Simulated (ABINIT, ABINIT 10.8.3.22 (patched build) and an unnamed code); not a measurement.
# CaF2 (Fluorite): one GW calculation in two programs

Aim: repeat a many-body step on CaF2 (Fluorite) in a second program.

Program: ABINIT 10.8.3.22 (patched build) and the unnamed code. Level of theory: LDA and many-body steps on it, plane waves. Results are calculated unless marked as measured.

### 1. Set-up

Symmetry: Fm-3m, No. 225, cubic system. The conventional cell has a = 5.462 Å, b = 5.462 Å, c = 5.462 Å, α = 90.00°, β = 90.00°, γ = 90.00°. Nearest to Ca lie 8 F at 2.37 Å. F has 4 Ca at 2.37 Å nearest. Farther neighbours and most contacts between anions are not listed.

The cell and positions come from the Crystallography Open Database and are kept as given unless a step says otherwise.

### 2. Empty states on the mesh, 4×4×4 mesh, 84 bands

This step: ABINIT 10.8.3.22 (patched build); DFT, LDA, plane waves, norm-conserving pseudopotentials.

The sums over transitions need many empty states on a uniform mesh; this step solves for them.

File run.abi:

```
acell 3*1.0 Angstrom
rprim 
  0.000000000000 2.731000000000 2.731000000000
  2.731000000000 0.000000000000 2.731000000000
  2.731000000000 2.731000000000 -0.000000000000
ntypat 2
znucl 20 9
natom 3
typat 1 2 2
xred 
  0.000000000000 0.000000000000 0.000000000000
  0.250000000000 0.250000000000 0.250000000000
  0.750000000000 0.750000000000 0.750000000000
pp_dirpath "pseudos"
pseudos "Ca.upf, F.upf"
ecut 36
ngkpt 4 4 4
nshiftk 1
shiftk 0 0 0
kptopt 1
chksymbreak 0
iscf -2
irdden 1
istwfk *1
nband 84
nbdbuf 6
tolwfr 1e-09
nstep 60
prtvol 0
indata_prefix "in"
outdata_prefix "out"
tmpdata_prefix "tmp"
```

Run with:

```bash
> abinit run.abi > log
```

Numbers of over 12 decimals in the logs are rounded to 6 here.

What it wrote:

```text
.Version 10.8.3.22 of ABINIT. v10.8.2 released Aug 2026.

 Symmetries : space group Fm -3 m (#225); Bravais cF (face-center cubic)
[... echo of the input left out ...]
== DATASET  1 ==================================================================
-   mpi_nproc: 1, omp_nthreads: -1 (-1 if OMP is not activated)

--- !DatasetInfo
iteration_state: {dtset: 1, }
dimensions: {natom: 3, nkpt: 8, mband: 84, nsppol: 1, nspinor: 1, nspden: 1, mpw: 2874, }
cutoff_energies: {ecut:  36.0, pawecutdg:  -1.0, }
[...]
2.26670    2.27316    2.27316    2.57127    2.57127    2.57127    2.59165    2.59165
   2.59165    2.70630    2.70630    2.72428    2.84732    2.84732    2.84732    2.91800
   2.99421    2.99421    2.99421    3.14889
 prteigrs : prtvol=0 or 1, do not print more k-points.

== END DATASET(S) ==============================================================
================================================================================

 -outvars: echo values of variables after computation  --------
            nband          84
             nkpt           8
          spgroup         225
 [... the other variables as echoed above ...]

 Calculation completed.
```

The job ended after 39 s (1 MPI rank of Arm Neoverse V2, shared host; peak memory 0.09 GiB).

This step gave:

| Property | Result |
| --- | --- |
| gap | 6.948 eV |
| k of the valence top | 0.5, 0.5, 0 |
| k of the conduction bottom | 0, 0, 0 |
| least direct gap | 7.206 eV |
| k points computed | 8 |
| lowest point of the top converged band, above the valence top | 73.3676 eV |

On this mesh the gap is 6.948 eV.

The density comes from a self-consistent run that is not shown.

### 3. Screening, 4×4×4 mesh, 38 bands, screening to 114.3 eV

The RPA dielectric matrix is built and inverted for each q.

This step: RPA screening on LDA, plane waves, norm-conserving pseudopotentials.

run.abi: that of step 2 with these lines changed.

```diff
@@ -21,10 +21,11 @@
 chksymbreak 0
-iscf -2
-irdden 1
 istwfk *1
-nband 84
-nbdbuf 6
-tolwfr 1e-09
-nstep 60
-prtvol 0
+occopt 1
+irdwfk 1
+optdriver 3
+nband 38
+ecuteps 4.2
+inclvkb 2
+awtr 1
+symchi 1
 indata_prefix "in"
```

Run with:

```bash
> abinit run.abi > log
```

What it wrote:

```text
.Version 10.8.3.22 of ABINIT. v10.8.2 released Aug 2026.

 Symmetries : space group Fm -3 m (#225); Bravais cF (face-center cubic)
[... echo of the input left out ...]
== DATASET  1 ==================================================================
-   mpi_nproc: 1, omp_nthreads: -1 (-1 if OMP is not activated)

--- !DatasetInfo
iteration_state: {dtset: 1, }
dimensions: {natom: 3, nkpt: 8, mband: 38, nsppol: 1, nspinor: 1, nspden: 1, mpw: 2874, }
cutoff_energies: {ecut:  36.0, pawecutdg:  -1.0, }
electrons: {nelect:   2.40000000E+01, charge:   0.00000000E+00, occopt:   1.00000000E+00, tsmear:   1.00000000E-02, }

 SCREENING: Calculation of the susceptibility and dielectric matrices

 Based on a program developped by R.W. Godby, V. Olevano, G. Onida, and L. Reining.
 Incorporated in ABINIT by V. Olevano, G.-M. Rignanese, and M. Torrent.
.Using double precision arithmetic ; gwpc =  8

[... cell and pseudopotentials left out ...]
--------------------------------------------------------------------------------

 ==== K-mesh for the wavefunctions ====
 Number of points in the irreducible wedge :     8
[... list of points left out ...]
 Together with 48 symmetry operations and time-reversal symmetry
 yields    64 points in the full Brillouin Zone.

 ==== Q-mesh for the screening function ====
 Number of points in the irreducible wedge :     8
[... list of points left out ...]
 Together with 48 symmetry operations and time-reversal symmetry
 yields    64 points in the full Brillouin Zone.

 setmesh: FFT mesh size selected  =    25x   25x   25
          total number of points  =        15625

 vcoul_init : cutoff-mode = AUXILIARY_FUNCTION
 q-points for optical limit:   1
     1)      0.000010    0.000020    0.000030

- screening: taking advantage of time-reversal symmetry
- Maximum band index for partially occupied states nbvw = 12
- Remaining bands to be divided among processors   nbcw = 26
- Number of bands treated by each node ~26

 Number of electrons calculated from density =   24.0000; Expected =   24.0000
 average of density, n =  0.087301
 r_s =    1.3984
 omega_plasma =   28.5013 [eV]

 calculating chi0 at frequencies [eV] :
  1    0.000000E+00    0.000000E+00
  2    0.000000E+00    2.850135E+01

--------------------------------------------------------------------------------
  q-point number  1        q = ( 0.000000, 0.000000, 0.000000) [r.l.u.]
--------------------------------------------------------------------------------
[... chi0 elements left out ...]
 For q-point:  0.000010 0.000020 0.000030
  dielectric constant =   2.2212
  dielectric constant without local fields =   2.3798

  Average fulfillment of the sum rule on Im[epsilon] for q-point    1 :     30.26  [%]
[... wings left out ...]
  q-point number  2        q = ( 0.250000, 0.000000, 0.000000) [r.l.u.]
--------------------------------------------------------------------------------
[... chi0 elements left out ...]
  Average fulfillment of the sum rule on Im[epsilon] for q-point    2 :     47.45  [%]

 [... 6 further q-points ...]
```

Wall time 14 s (1 MPI rank); peak memory 0.18 GiB.

This step gave:

```yaml
eps_infinity_with_local_fields_on_this_mesh_along_the_program_s_q_direction: 2.221
the_same_without_local_fields: 2.380
plasma_frequency: 28.50 eV
plane_waves_in_the_screening_matrix: 113
```

Local fields lower ε∞ by 7 %. On a Γ-centred mesh this coarse the value itself is usually too large, while a short band sum pulls it down.

### 4. ABINIT, norm-conserving, Godby-Needs plasmon pole

The self-energy is evaluated for the states that the input lists, and the levels follow from it, in one-shot runs by the linearised quasiparticle equation.

This step: G0W0 on LDA, plane waves, norm-conserving pseudopotentials.

run.abi: that of step 3 with these lines changed.

```diff
@@ -24,8 +24,17 @@
 irdwfk 1
-optdriver 3
+optdriver 4
 nband 38
+gwcalctyp 0
+ecutsigx 36
+symsigma 1
+nkptgw 2
+kptgw 
+  0.5000000000 0.5000000000 0.0000000000
+  0.0000000000 0.0000000000 0.0000000000
+bdgw 
+  10 14
+  10 15
 ecuteps 4.2
-inclvkb 2
-awtr 1
-symchi 1
+irdscr 1
+ppmodel 1
 indata_prefix "in"
```

Run with:

```bash
> abinit run.abi > log
```

What it wrote:

```text
.Version 10.8.3.22 of ABINIT. v10.8.2 released Aug 2026.

 Symmetries : space group Fm -3 m (#225); Bravais cF (face-center cubic)
[... echo of the input left out ...]
== DATASET  1 ==================================================================
-   mpi_nproc: 1, omp_nthreads: -1 (-1 if OMP is not activated)

--- !DatasetInfo
iteration_state: {dtset: 1, }
dimensions: {natom: 3, nkpt: 8, mband: 38, nsppol: 1, nspinor: 1, nspden: 1, mpw: 2874, }
cutoff_energies: {ecut:  36.0, pawecutdg:  -1.0, }
electrons: {nelect:   2.40000000E+01, charge:   0.00000000E+00, occopt:   1.00000000E+00, tsmear:   1.00000000E-02, }

 SIGMA: Calculation of the GW corrections

 Based on a program developped by R.W. Godby, V. Olevano, G. Onida, and L. Reining.
 Incorporated in ABINIT by V. Olevano, G.-M. Rignanese, and M. Torrent.
.Using double precision arithmetic ; gwpc =  8

[... cell and pseudopotentials left out ...]
--------------------------------------------------------------------------------

 ==== K-mesh for the wavefunctions ====
 Number of points in the irreducible wedge :     8
[... list of points left out ...]
 Together with 48 symmetry operations and time-reversal symmetry
 yields    64 points in the full Brillouin Zone.

 ==== Q-mesh for screening function ====
 Number of points in the irreducible wedge :     8
[... list of points left out ...]
 Together with 48 symmetry operations and time-reversal symmetry
 yields    64 points in the full Brillouin Zone.

 vcoul_init : cutoff-mode = AUXILIARY_FUNCTION
 q-points for optical limit:   1
     1)      0.000010    0.000020    0.000030
 setmesh: FFT mesh size selected  =    40x   40x   40
          total number of points  =        64000

 Number of electrons calculated from density =   24.0000; Expected =   24.0000
 average of density, n =  0.087301
 r_s =    1.3984
 omega_plasma =   28.5013 [eV]

 === KS Band Gaps ===
  >>>> For spin  1
   Minimum direct gap =   7.2058 [eV], located at k-point      :   0.0000  0.0000  0.0000
   Fundamental gap    =   6.9483 [eV], Top of valence bands at :   0.5000  0.5000  0.0000
                                       Bottom of conduction at :   0.0000  0.0000  0.0000
 SIGMA fundamental parameters:
 PLASMON POLE MODEL  1
 number of plane-waves for SigmaX                 2741
 number of plane-waves for SigmaC and W            113
 number of plane-waves for wavefunctions          2741
 number of bands                                    38
 number of independent spin polarizations            1
 number of spinorial components                      1
 number of k-points in IBZ                           8
 number of q-points in IBZ                           8
 number of symmetry operations                      48
 number of k-points in BZ                           64
 number of q-points in BZ                           64
 number of frequencies for dSigma/dE                 9
 frequency step for dSigma/dE [eV]                0.25
 number of omega for Sigma on real axis              0
 max omega for Sigma on real axis  [eV]           0.00
 zcut for avoiding poles [eV]                     0.10

 EPSILON^-1 parameters (SCR file):
 dimension of the eps^-1 matrix on file            113
 dimension of the eps^-1 matrix used               113
 number of plane-waves for wavefunctions          2741
 number of bands                                    38
 number of q-points in IBZ                           8
 number of frequencies                               2
 number of real frequencies                          1
 number of imag frequencies                          1

 matrix elements of self-energy operator (all in [eV])

 Perturbative Calculation

--- !SelfEnergy_ee
iteration_state: {dtset: 1, }
kpoint     : [   0.500,    0.500,    0.000, ]
spin       : 1
KS_gap     :    7.900
QP_gap     :   12.824
Delta_QP_KS:    4.924
data: !SigmaeeData |
     Band     E0 <VxcDFT>   SigX SigC(E0)      Z dSigC/dE  Sig(E)    E-E0       E
       10   0.379 -22.250 -29.925   5.316   0.812  -0.231 -24.165  -1.915  -1.537
       11   0.379 -22.250 -29.925   5.316   0.812  -0.231 -24.165  -1.915  -1.537
       12   0.748 -22.832 -30.578   5.402   0.812  -0.231 -24.735  -1.903  -1.155
       13   8.648 -13.450  -7.309  -2.691   0.876  -0.142 -10.428   3.021  11.669
       14  10.204 -15.967  -8.353  -3.112   0.873  -0.145 -12.037   3.930  14.134

--- !SelfEnergy_ee
iteration_state: {dtset: 1, }
kpoint     : [   0.000,    0.000,    0.000, ]
spin       : 1
KS_gap     :    7.206
QP_gap     :   11.042
Delta_QP_KS:    3.836
data: !SigmaeeData |
     Band     E0 <VxcDFT>   SigX SigC(E0)      Z dSigC/dE  Sig(E)    E-E0       E
       10   0.490 -22.410 -30.152   5.339   0.812  -0.231 -24.362  -1.952  -1.462
       11   0.490 -22.410 -30.152   5.339   0.812  -0.231 -24.362  -1.952  -1.462
       12   0.490 -22.410 -30.152   5.339   0.812  -0.231 -24.362  -1.952  -1.462
       13   7.696 -10.137  -5.238  -2.783   0.890  -0.123  -8.253   1.884   9.580
       14   9.815 -14.791  -7.132  -3.185   0.875  -0.143 -10.879   3.913  13.727
       15   9.815 -14.791  -7.132  -3.185   0.875  -0.143 -10.879   3.913  13.727

== END DATASET(S) ==============================================================
================================================================================

 -outvars: echo values of variables after computation  --------
           etotal      0.0000000000E+00
            nband          38
             nkpt           8
          spgroup         225
 [... the other variables as echoed above ...]

 Calculation completed.
```

The job ended after 5.2 s (1 MPI rank; peak memory 0.21 GiB).

Numbers from this step:

```yaml
g0w0_gap_on_the_points_computed: 10.73 eV
starting_gap_on_the_mesh: 6.948 eV
k_of_the_valence_top: 0.5, 0.5, 0
k_of_the_conduction_bottom: 0, 0, 0
z_at_the_valence_top: 0.812
z_at_the_conduction_bottom: 0.89
least_direct_g0w0_gap_on_the_computed_points: 11.04 eV
```

The gap on the mesh goes from 6.95 eV to 10.73 eV, a correction of +3.79 eV.

### 5. Screening, 4×4×4 mesh, 38 bands, screening to 114.3 eV

This step: RPA screening on LDA, plane waves, norm-conserving pseudopotentials.

run.abi: that of step 4 with these lines changed.

```diff
@@ -24,17 +24,14 @@
 irdwfk 1
-optdriver 4
+optdriver 3
 nband 38
-gwcalctyp 0
-ecutsigx 36
-symsigma 1
-nkptgw 2
-kptgw 
-  0.5000000000 0.5000000000 0.0000000000
-  0.0000000000 0.0000000000 0.0000000000
-bdgw 
-  10 14
-  10 15
 ecuteps 4.2
-irdscr 1
-ppmodel 1
+inclvkb 2
+awtr 1
+symchi 1
+gwcalctyp 2
+nfreqre 16
+freqremax 40 eV
+nfreqim 8
+spmeth 1
+nomegasf 120
 indata_prefix "in"
```

Run with:

```bash
> abinit run.abi > log
```

What it wrote:

```text
.Version 10.8.3.22 of ABINIT. v10.8.2 released Aug 2026.

 Symmetries : space group Fm -3 m (#225); Bravais cF (face-center cubic)
[... echo of the input left out ...]
== DATASET  1 ==================================================================
-   mpi_nproc: 1, omp_nthreads: -1 (-1 if OMP is not activated)

--- !DatasetInfo
iteration_state: {dtset: 1, }
dimensions: {natom: 3, nkpt: 8, mband: 38, nsppol: 1, nspinor: 1, nspden: 1, mpw: 2874, }
cutoff_energies: {ecut:  36.0, pawecutdg:  -1.0, }
electrons: {nelect:   2.40000000E+01, charge:   0.00000000E+00, occopt:   1.00000000E+00, tsmear:   1.00000000E-02, }

 SCREENING: Calculation of the susceptibility and dielectric matrices

 Based on a program developped by R.W. Godby, V. Olevano, G. Onida, and L. Reining.
 Incorporated in ABINIT by V. Olevano, G.-M. Rignanese, and M. Torrent.
.Using double precision arithmetic ; gwpc =  8

[... cell and pseudopotentials left out ...]
--------------------------------------------------------------------------------

 ==== K-mesh for the wavefunctions ====
 Number of points in the irreducible wedge :     8
[... list of points left out ...]
 Together with 48 symmetry operations and time-reversal symmetry
 yields    64 points in the full Brillouin Zone.

 ==== Q-mesh for the screening function ====
 Number of points in the irreducible wedge :     8
[... list of points left out ...]
 Together with 48 symmetry operations and time-reversal symmetry
 yields    64 points in the full Brillouin Zone.

 setmesh: FFT mesh size selected  =    25x   25x   25
          total number of points  =        15625

 vcoul_init : cutoff-mode = AUXILIARY_FUNCTION
 q-points for optical limit:   1
     1)      0.000010    0.000020    0.000030

- screening: taking advantage of time-reversal symmetry
- Maximum band index for partially occupied states nbvw = 12
- Remaining bands to be divided among processors   nbcw = 26
- Number of bands treated by each node ~26

 Number of electrons calculated from density =   24.0000; Expected =   24.0000
 average of density, n =  0.087301
 r_s =    1.3984
 omega_plasma =   28.5013 [eV]

 calculating chi0 at frequencies [eV] :
  1    0.000000E+00    0.000000E+00
  2    2.666667E+00    0.000000E+00
  3    5.333333E+00    0.000000E+00
[...]
23    0.000000E+00    7.258797E+01
 24    0.000000E+00    1.022046E+02

--------------------------------------------------------------------------------
  q-point number  1        q = ( 0.000000, 0.000000, 0.000000) [r.l.u.]
--------------------------------------------------------------------------------
[... chi0 elements left out ...]
  [... further frequencies ...]

 No. of calculated frequencies >  15, stop printing
 For q-point:  0.000010 0.000020 0.000030
  dielectric constant =   2.2220
  dielectric constant without local fields =   2.3808

  Average fulfillment of the sum rule on Im[epsilon] for q-point    1 :     30.26  [%]
[... wings left out ...]
  q-point number  2        q = ( 0.250000, 0.000000, 0.000000) [r.l.u.]
--------------------------------------------------------------------------------
[... chi0 elements left out ...]
  [... further frequencies ...]

 No. of calculated frequencies >  15, stop printing
  Average fulfillment of the sum rule on Im[epsilon] for q-point    2 :     47.45  [%]

 [... 6 further q-points ...]
```

It took 19 s on 1 MPI rank; peak memory 0.19 GiB.

Numbers from this step:

| Property | Result |
| --- | --- |
| ε∞ with local fields, on this mesh, along the program's q direction | 2.222 |
| the same without local fields | 2.381 |
| plasma frequency | 28.50 eV |
| plane waves in the screening matrix | 113 |

(Continued in part 2 of 2.)

[Paths, hosts, dates, memory and timing lines, banners, echoed tables and standing remarks are left out of the program output.]

[Logs are printed without paths, hosts, clocks, repeated set-up lines and the standing remarks that a program may print on its own settings, such as how far it seeks lower states.]

[Runs of the session that timed out or met a known fault of the program may be left out.]

[Hosts, paths, dates, database ids (printed as entryN), source tags and the programs' standing remarks are cut or masked in the printed files.]

[G0W0 gaps are taken among the corrected bands and points alone; a level outside them can change the order at an edge.]

[Where the unnamed code stands beside ABINIT at settings called matched, ABINIT's density can come from a denser mesh and the files from another edition; pairs whose starting gaps differed by over 0.03 eV were left out, so agreement reads better than it is.]
